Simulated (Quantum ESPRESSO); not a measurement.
# The (001) face of LiPb (slab Li3Pb2): surface electronic structure, part 3 of 7

Aim: the bands that angle-resolved photoemission would see on the (001) face of LiPb (slab Li3Pb2), and the vacuum level. Spin–orbit coupling is left out of the bands unless a step names it.

Quantum ESPRESSO 7.5; DFT, LDA, plane waves, ultrasoft GBRV pseudopotentials, scalar-relativistic.

So far. Step 2 (The crystal that the slab is cut from: self-consistent …): The run ends at a pressure of -2.40 GPa. Step 3 (Relaxation): Moves this large partly reflect the lattice, which isn't this functional's own: the parent crystal stands at -2.4 GPa.

**4. Self-consistent run**

The self-consistent run comes first.

The input, scf.in:

```
&control
  calculation = 'scf'
  prefix = 'pes'
  outdir = './tmp'
  pseudo_dir = './pp'
  tprnfor = .true.
/
&system
  ibrav = 0
  nat = 5
  ntyp = 2
  ecutwfc = 40.0
  ecutrho = 200.0
  occupations = 'smearing'
  nbnd = 27
  smearing = 'fd'
  degauss = 0.00367
/
&electrons
  conv_thr = 3e-08
  mixing_beta = 0.3
  electron_maxstep = 120
  mixing_mode = 'local-TF'
/
ATOMIC_SPECIES
Li 6.9400 li_lda_v1.4.uspp.F.UPF
Pb 207.2000 pb_lda_v1.uspp.F.UPF
CELL_PARAMETERS angstrom
 3.541842850 0.000000000 0.000000000
 0.000000000 3.541842850 0.000000000
 0.000000000 0.000000000 23.083684530
ATOMIC_POSITIONS crystal
Li 0.500000000 0.500000000 0.630803620
Pb 1.000000000 1.000000000 0.570350260
Li 0.500000000 0.500000000 0.500000000
Pb 1.000000000 1.000000000 0.429649740
Li 0.500000000 0.500000000 0.369196380
K_POINTS automatic
10 10 1 0 0 0
```

Command:

```console
$ OMP_NUM_THREADS=1 mpirun -n 4 pw.x -nk 4 -in scf.in > scf.out
```

Log:

```text
[banner, memory and clock lines left out]
Program PWSCF v.7.5 starts

          URL

     Message from routine setup:
     using ibrav=0 with symmetry is DISCOURAGED, use correct ibrav instead

     G-vector sticks info

     bravais-lattice index     =            0
     lattice parameter (alat)  =       6.6931  a.u.
     unit-cell volume          =    1954.1608 (a.u.)^3
     number of atoms/cell      =            5
     number of atomic types    =            2
     number of electrons       =        37.00
     number of Kohn-Sham states=           27
     kinetic-energy cutoff     =      40.0000  Ry
     charge density cutoff     =     200.0000  Ry
     scf convergence threshold =      3.0E-08
     mixing beta               =       0.3000
     number of iterations used =            8  local-TF  mixing
     Exchange-correlation= SLA  PZ   NOGX NOGC
                           (   1   1   0   0   0   0   0)

     celldm(1)=   6.693113  celldm(2)=   0.000000  celldm(3)=   0.000000
     celldm(4)=   0.000000  celldm(5)=   0.000000  celldm(6)=   0.000000

     crystal axes: (cart. coord. in units of alat)
               a(1) = (   1.000000   0.000000   0.000000 )
               a(2) = (   0.000000   1.000000   0.000000 )
               a(3) = (   0.000000   0.000000   6.517422 )

     reciprocal axes: (cart. coord. in units 2 pi/alat)
               b(1) = (  1.000000  0.000000  0.000000 )
               b(2) = (  0.000000  1.000000  0.000000 )
               b(3) = (  0.000000  0.000000  0.153435 )

     PseudoPot. # 1 for Li read from file:
     ./pp/li_lda_v1.4.uspp.F.UPF
     Pseudo is Ultrasoft, Zval =  3.0
     Generated by new atomic code, or converted to UPF format
     Using radial grid of  751 points,  5 beta functions with:
                l(1) =   0
                l(2) =   0
                l(3) =   0
                l(4) =   1
                l(5) =   1
     Q(r) pseudized with 10 coefficients,  rinner =    1.150   1.150   1.150

     PseudoPot. # 2 for Pb read from file:
     ./pp/pb_lda_v1.uspp.F.UPF
     Pseudo is Ultrasoft + core correction, Zval = 14.0
     Generated by new atomic code, or converted to UPF format
     Using radial grid of  899 points,  6 beta functions with:
                l(1) =   0
                l(2) =   0
                l(3) =   1
                l(4) =   1
                l(5) =   2
                l(6) =   2
     Q(r) pseudized with  6 coefficients,  rinner =    1.000   1.000   1.000
                                                       1.000   1.000

     atomic species   valence    mass     pseudopotential
     Li                3.00     6.94000     Li( 1.00)
     Pb               14.00   207.20000     Pb( 1.00)

     16 Sym. Ops., with inversion, found

   Cartesian axes

     site n.     atom                  positions (alat units)
         1        Li     tau(   1) = (   0.5000000   0.5000000   4.1112134  )
         2        Pb     tau(   2) = (   1.0000000   1.0000000   3.7172133  )
         3        Li     tau(   3) = (   0.5000000   0.5000000   3.2587110  )
         4        Pb     tau(   4) = (   1.0000000   1.0000000   2.8002087  )
         5        Li     tau(   5) = (   0.5000000   0.5000000   2.4062086  )

     number of k points=    21  Fermi-Dirac smearing, width (Ry)=  0.0037
                       cart. coord. in units 2pi/alat
        k(    1) = (   0.0000000   0.0000000   0.0000000), wk =   0.0200000
        k(    2) = (   0.0000000   0.1000000   0.0000000), wk =   0.0800000
        k(    3) = (   0.0000000   0.2000000   0.0000000), wk =   0.0800000
        k(    4) = (   0.0000000   0.3000000   0.0000000), wk =   0.0800000
        k(    5) = (   0.0000000   0.4000000   0.0000000), wk =   0.0800000
        k(    6) = (   0.0000000  -0.5000000   0.0000000), wk =   0.0400000
        k(    7) = (   0.1000000   0.1000000   0.0000000), wk =   0.0800000
        k(    8) = (   0.1000000   0.2000000   0.0000000), wk =   0.1600000
        k(    9) = (   0.1000000   0.3000000   0.0000000), wk =   0.1600000
        k(   10) = (   0.1000000   0.4000000   0.0000000), wk =   0.1600000
        k(   11) = (   0.1000000  -0.5000000   0.0000000), wk =   0.0800000
        k(   12) = (   0.2000000   0.2000000   0.0000000), wk =   0.0800000
        k(   13) = (   0.2000000   0.3000000   0.0000000), wk =   0.1600000
        k(   14) = (   0.2000000   0.4000000   0.0000000), wk =   0.1600000
        k(   15) = (   0.2000000  -0.5000000   0.0000000), wk =   0.0800000
        k(   16) = (   0.3000000   0.3000000   0.0000000), wk =   0.0800000
        k(   17) = (   0.3000000   0.4000000   0.0000000), wk =   0.1600000
        k(   18) = (   0.3000000  -0.5000000   0.0000000), wk =   0.0800000
        k(   19) = (   0.4000000   0.4000000   0.0000000), wk =   0.0800000
        k(   20) = (   0.4000000  -0.5000000   0.0000000), wk =   0.0800000
        k(   21) = (  -0.5000000  -0.5000000   0.0000000), wk =   0.0200000

     Dense  grid:    93241 G-vectors     FFT dimensions: (  32,  32, 200)

     Smooth grid:    66863 G-vectors     FFT dimensions: (  27,  27, 180)

     Check: negative core charge=   -0.000006

     Initial potential from superposition of free atoms

     starting charge      35.6442, renormalised to      37.0000

     negative rho (up, down):  3.224E-02 0.000E+00
     Starting wfcs are   33 randomized atomic wfcs

     per-process dynamical memory:    83.5 Mb

     Self-consistent Calculation

     iteration #  1     ecut=    40.00 Ry     beta= 0.30
     Davidson diagonalization with overlap
     ethr =  1.00E-02,  avg # of iterations =  7.6

     negative rho (up, down):  4.010E-02 0.000E+00

     total energy              =    -371.22132882 Ry
     estimated scf accuracy    <       1.66915405 Ry

     iteration #  2     ecut=    40.00 Ry     beta= 0.30
     Davidson diagonalization with overlap
     ethr =  4.51E-03,  avg # of iterations =  1.0

     negative rho (up, down):  7.185E-02 0.000E+00

     total energy              =    -370.89953660 Ry
     estimated scf accuracy    <       0.96938829 Ry

     iteration #  3     ecut=    40.00 Ry     beta= 0.30
     Davidson diagonalization with overlap
     ethr =  2.62E-03,  avg # of iterations =  1.8

     negative rho (up, down):  7.470E-02 0.000E+00

     total energy              =    -371.01091266 Ry
     estimated scf accuracy    <       0.02405880 Ry

     iteration #  4     ecut=    40.00 Ry     beta= 0.30
     Davidson diagonalization with overlap
     ethr =  6.50E-05,  avg # of iterations =  9.7

     negative rho (up, down):  7.354E-02 0.000E+00

[...]
ethr =  3.34E-07,  avg # of iterations =  8.5

     negative rho (up, down):  3.406E-02 0.000E+00

     total energy              =    -371.00926362 Ry
     estimated scf accuracy    <       0.00008463 Ry

     iteration # 11     ecut=    40.00 Ry     beta= 0.30
     Davidson diagonalization with overlap
     ethr =  2.29E-07,  avg # of iterations =  6.5

     negative rho (up, down):  3.424E-02 0.000E+00

     total energy              =    -371.00927217 Ry
     estimated scf accuracy    <       0.00000699 Ry

     iteration # 12     ecut=    40.00 Ry     beta= 0.30
     Davidson diagonalization with overlap
     ethr =  1.89E-08,  avg # of iterations = 13.6

     negative rho (up, down):  3.405E-02 0.000E+00

     total energy              =    -371.00928478 Ry
     estimated scf accuracy    <       0.00000537 Ry

     iteration # 13     ecut=    40.00 Ry     beta= 0.30
     Davidson diagonalization with overlap
     ethr =  1.45E-08,  avg # of iterations =  1.4

     negative rho (up, down):  3.414E-02 0.000E+00

     total energy              =    -371.00928500 Ry
     estimated scf accuracy    <       0.00000652 Ry

     iteration # 14     ecut=    40.00 Ry     beta= 0.30
     Davidson diagonalization with overlap
     ethr =  1.45E-08,  avg # of iterations =  3.1

     negative rho (up, down):  3.404E-02 0.000E+00

     total energy              =    -371.00928597 Ry
     estimated scf accuracy    <       0.00000016 Ry

     iteration # 15     ecut=    40.00 Ry     beta= 0.30
     Davidson diagonalization with overlap
     ethr =  4.30E-10,  avg # of iterations = 14.6

     negative rho (up, down):  3.409E-02 0.000E+00

     total energy              =    -371.00928650 Ry
     estimated scf accuracy    <       0.00000031 Ry

     iteration # 16     ecut=    40.00 Ry     beta= 0.30
     Davidson diagonalization with overlap
     ethr =  4.30E-10,  avg # of iterations =  2.5

     negative rho (up, down):  3.408E-02 0.000E+00

     total energy              =    -371.00928666 Ry
     estimated scf accuracy    <       0.00000003 Ry

     iteration # 17     ecut=    40.00 Ry     beta= 0.30
     Davidson diagonalization with overlap
     ethr =  8.46E-11,  avg # of iterations =  6.1

     negative rho (up, down):  3.409E-02 0.000E+00

     total energy              =    -371.00928665 Ry
     estimated scf accuracy    <       0.00000005 Ry

     iteration # 18     ecut=    40.00 Ry     beta= 0.30
     Davidson diagonalization with overlap
     ethr =  8.46E-11,  avg # of iterations =  2.3

     negative rho (up, down):  3.409E-02 0.000E+00

     End of self-consistent calculation

          k = 0.0000 0.0000 0.0000 (  8359 PWs)   bands (ev):

   -45.5201 -45.5201 -44.8528 -16.1410 -16.1278 -16.1250 -15.9643 -15.9643
   -15.9098 -15.9055 -15.9011 -15.8770 -15.8770  -9.8971  -8.7964  -2.5323
    -0.3612   1.5345   2.7274   2.7274   2.7774   3.5029   3.9819   3.9819
     4.3540   4.7627   6.3537

          k = 0.0000 0.1000 0.0000 (  8359 PWs)   bands (ev):

   -45.5200 -45.5200 -44.8527 -16.1320 -16.1138 -16.1095 -15.9738 -15.9633
   -15.9178 -15.9087 -15.8960 -15.8846 -15.8761  -9.8012  -8.6978  -2.4455
    -0.2597   1.6322   1.7241   2.7035   2.8697   3.0056   3.6213   4.1228
     4.4756   4.8782   6.4633

          k = 0.0000 0.2000 0.0000 (  8355 PWs)   bands (ev):

   -45.5197 -45.5197 -44.8523 -16.1268 -16.0744 -16.0590 -15.9985 -15.9605
   -15.9386 -15.9286 -15.9047 -15.8741 -15.8656  -9.5216  -8.4088  -2.2021
    -0.0197   0.0207   0.9747   1.9540   3.2341   3.2859   3.9742   4.5339
     4.8005   5.2081   5.8190

          k = 0.0000 0.3000 0.0000 (  8368 PWs)   bands (ev):

   -45.5193 -45.5193 -44.8519 -16.1220 -16.0420 -16.0288 -15.9901 -15.9643
   -15.9569 -15.9531 -15.9293 -15.8715 -15.8171  -9.0977  -7.9638  -1.8685
    -1.6270  -0.7854   0.5737   2.4154   3.6277   3.9380   4.5097   4.7783
     5.0752   5.1751   5.7999

          k = 0.0000 0.4000 0.0000 (  8346 PWs)   bands (ev):

   -45.5190 -45.5190 -44.8515 -16.1182 -16.0531 -16.0231 -15.9848 -15.9727
   -15.9541 -15.9491 -15.9348 -15.8695 -15.7706  -8.6499  -7.4801  -2.8492
    -2.0455  -1.5188   1.1547   2.7940   3.5044   4.2349   4.7165   5.1681
     5.4054   5.9133   6.4231

          k = 0.0000-0.5000 0.0000 (  8318 PWs)   bands (ev):

   -45.5188 -45.5188 -44.8514 -16.1167 -16.0623 -16.0172 -15.9926 -15.9802
[...]
5.6841   6.4336   6.4722

          k = 0.1000 0.1000 0.0000 (  8371 PWs)   bands (ev):

[...]
4.5928   4.9923   6.5728

          k = 0.1000 0.2000 0.0000 (  8352 PWs)   bands (ev):

[...]
4.9175   5.3187   5.7597

          k = 0.1000 0.3000 0.0000 (  8354 PWs)   bands (ev):

[...]
4.8113   5.2780   5.8946

          k = 0.1000 0.4000 0.0000 (  8342 PWs)   bands (ev):

[...]
5.3564   5.5224   6.5507

          k = 0.1000-0.5000 0.0000 (  8308 PWs)   bands (ev):

[...]
5.1892   5.8042   6.4412

          k = 0.2000 0.2000 0.0000 (  8347 PWs)   bands (ev):

[...]
5.2528   5.3770   5.6456

          k = 0.2000 0.3000 0.0000 (  8333 PWs)   bands (ev):

[...]
5.0375   5.6188   6.0817

          k = 0.2000 0.4000 0.0000 (  8341 PWs)   bands (ev):

[...]
5.4984   5.5443   5.9563

          k = 0.2000-0.5000 0.0000 (  8354 PWs)   bands (ev):

[...]
5.0678   5.6282   5.7902

          k = 0.3000 0.3000 0.0000 (  8332 PWs)   bands (ev):

[...]
5.2698   5.6510   6.0137

          k = 0.3000 0.4000 0.0000 (  8342 PWs)   bands (ev):

[...]
4.6668   5.0935   6.0087

          k = 0.3000-0.5000 0.0000 (  8354 PWs)   bands (ev):

[...]
4.9283   5.1375   5.6592

          k = 0.4000 0.4000 0.0000 (  8360 PWs)   bands (ev):

[...]
-15.9427 -15.9427 -15.8045 -15.7966 -15.7547  -7.2700  -6.0979  -1.8951
    -1.6852  -0.6933  -0.6393   0.1721   2.8410   3.4342   3.7357   4.0406
     4.1572   5.3434   5.5883

          k = 0.4000-0.5000 0.0000 (  8386 PWs)   bands (ev):

   -45.5178 -45.5178 -44.8502 -16.0861 -16.0752 -16.0572 -16.0470 -16.0090
   -15.9503 -15.9420 -15.7848 -15.7813 -15.7444  -7.0173  -5.8415  -2.3280
    -1.6354  -1.2070  -0.4406   0.5050   3.1543   3.2955   3.4809   3.6448
     4.1302   4.9453   5.8926

          k =-0.5000-0.5000 0.0000 (  8436 PWs)   bands (ev):

   -45.5177 -45.5176 -44.8501 -16.0958 -16.0851 -16.0567 -16.0567 -16.0035
   -15.9496 -15.9496 -15.7654 -15.7589 -15.7410  -6.7511  -5.5784  -2.1890
    -2.1890  -0.9904  -0.9904   0.9285   2.8844   3.0151   3.5321   3.5321
     4.3059   5.3544   5.3544

     the Fermi energy is     0.7470 ev

!    total energy              =    -371.00928666 Ry
     estimated scf accuracy    <          3.3E-09 Ry
     smearing contrib. (-TS)   =      -0.00089959 Ry
     internal energy E=F+TS    =    -371.00838707 Ry

     The total energy is F=E-TS. E is the sum of the following terms:
     one-electron contribution =   -1514.43202852 Ry
     hartree contribution      =     764.42104144 Ry
     xc contribution           =    -135.95585394 Ry
     ewald contribution        =     514.95845396 Ry

     convergence has been achieved in  18 iterations

     negative rho (up, down):  3.409E-02 0.000E+00

     Forces acting on atoms (cartesian axes, Ry/au):

     atom    1 type  1   force =     0.00000000    0.00000000    0.00116840
     atom    2 type  2   force =     0.00000000    0.00000000    0.00326833
     atom    3 type  1   force =     0.00000000    0.00000000    0.00000000
     atom    4 type  2   force =     0.00000000    0.00000000   -0.00326833
     atom    5 type  1   force =     0.00000000    0.00000000   -0.00116840

     Total force =     0.004909     Total SCF correction =     0.000399

     XML data file, charge density, pseudopotentials, collected wavefunctions

                                        0.00s GPU  (     758 calls)
```

It took 22 s on 4 MPI ranks of AMD EPYC 9R45, shared host; 89 s of CPU time.

Numbers from this step:

```yaml
free_energy: -5047.8385 eV
fermi_energy: 0.7470 eV
```

**5. Planar potential and vacuum level**

pp.x writes the bare plus Hartree potential and average.x takes its planar mean, whose flat part in the vacuum is the vacuum level.

The input, pp.in:

```
&inputpp
  prefix = 'pes'
  outdir = './tmp'
  filplot = 'v.dat'
  plot_num = 11
/
```

The input, average.in:

```
1
v.dat
1.0
400
3
3.779
```

Command:

```console
$ OMP_NUM_THREADS=1 pp.x -in pp.in > pp.out
$ OMP_NUM_THREADS=1 average.x < average.in > average.out
```

Log:

```text
[banner, memory and clock lines left out]
Program POST-PROC v.7.5 starts

          URL

     ./tmp/pes.save/

     IMPORTANT: XC functional enforced from input :
     Exchange-correlation= PZ
                           (   1   1   0   0   0   0   0)
     Any further DFT definition will be discarded
     Please, verify this is what you really want

     G-vector sticks info

     Check: negative core charge=   -0.000006

     negative rho (up, down):  3.409E-02 0.000E+00

     Calling punch_plot, plot_num =  11
     Writing data to file  v.dat
     Message from routine chdens:
     namelist plot not found or invalid, exiting
```

Run time: 2.5 s. Hardware: 1 MPI rank.

Numbers from this step:

* work function, upper face: 3.038 eV
* work function, lower face: 3.038 eV

From the Fermi level. The planar mean, electrostatic potential by z:

```csv
z (Å),"planar mean, electrostatic potential (eV)"
0.0,3.04
0.5,3.04
1.0,3.04
1.5,3.04
2.0,3.04
2.5,3.04
3.0,3.04
3.5,3.04
4.0,3.04
4.5,3.03
5.0,3.03
5.5,3.01
6.0,2.96
6.5,2.83
7.0,2.52
7.5,1.82
8.0,0.210
8.5,-1.56
9.0,-3.34
9.5,-9.94
10.0,-12.9
10.5,-6.99
11.0,-1.33
11.5,-1.16
12.0,-1.17
12.5,-5.63
13.0,-12.5
13.5,-11.0
14.0,-4.10
14.5,-1.75
15.0,-0.188
15.5,1.63
16.0,2.44
16.5,2.79
17.0,2.94
17.5,3.00
18.0,3.02
18.5,3.03
19.0,3.04
19.5,3.04
20.0,3.04
20.5,3.04
21.0,3.04
21.5,3.04
22.0,3.04
22.5,3.04
23.0,3.04
```

[end of part 3 of 7]

[Logs are printed without paths, hosts, clocks, repeated set-up lines and the standing remarks that a program may print on its own settings, such as how far it seeks lower states.]

[Hosts, paths, dates, database ids (printed as entryN), source tags and the programs' standing remarks are cut or masked in the printed files.]

[Maps of the electrostatic potential energy from the unnamed code leave out the sawtooth potential of an applied field or a dipole correction, so their vacuum need not be flat; work functions include it.]
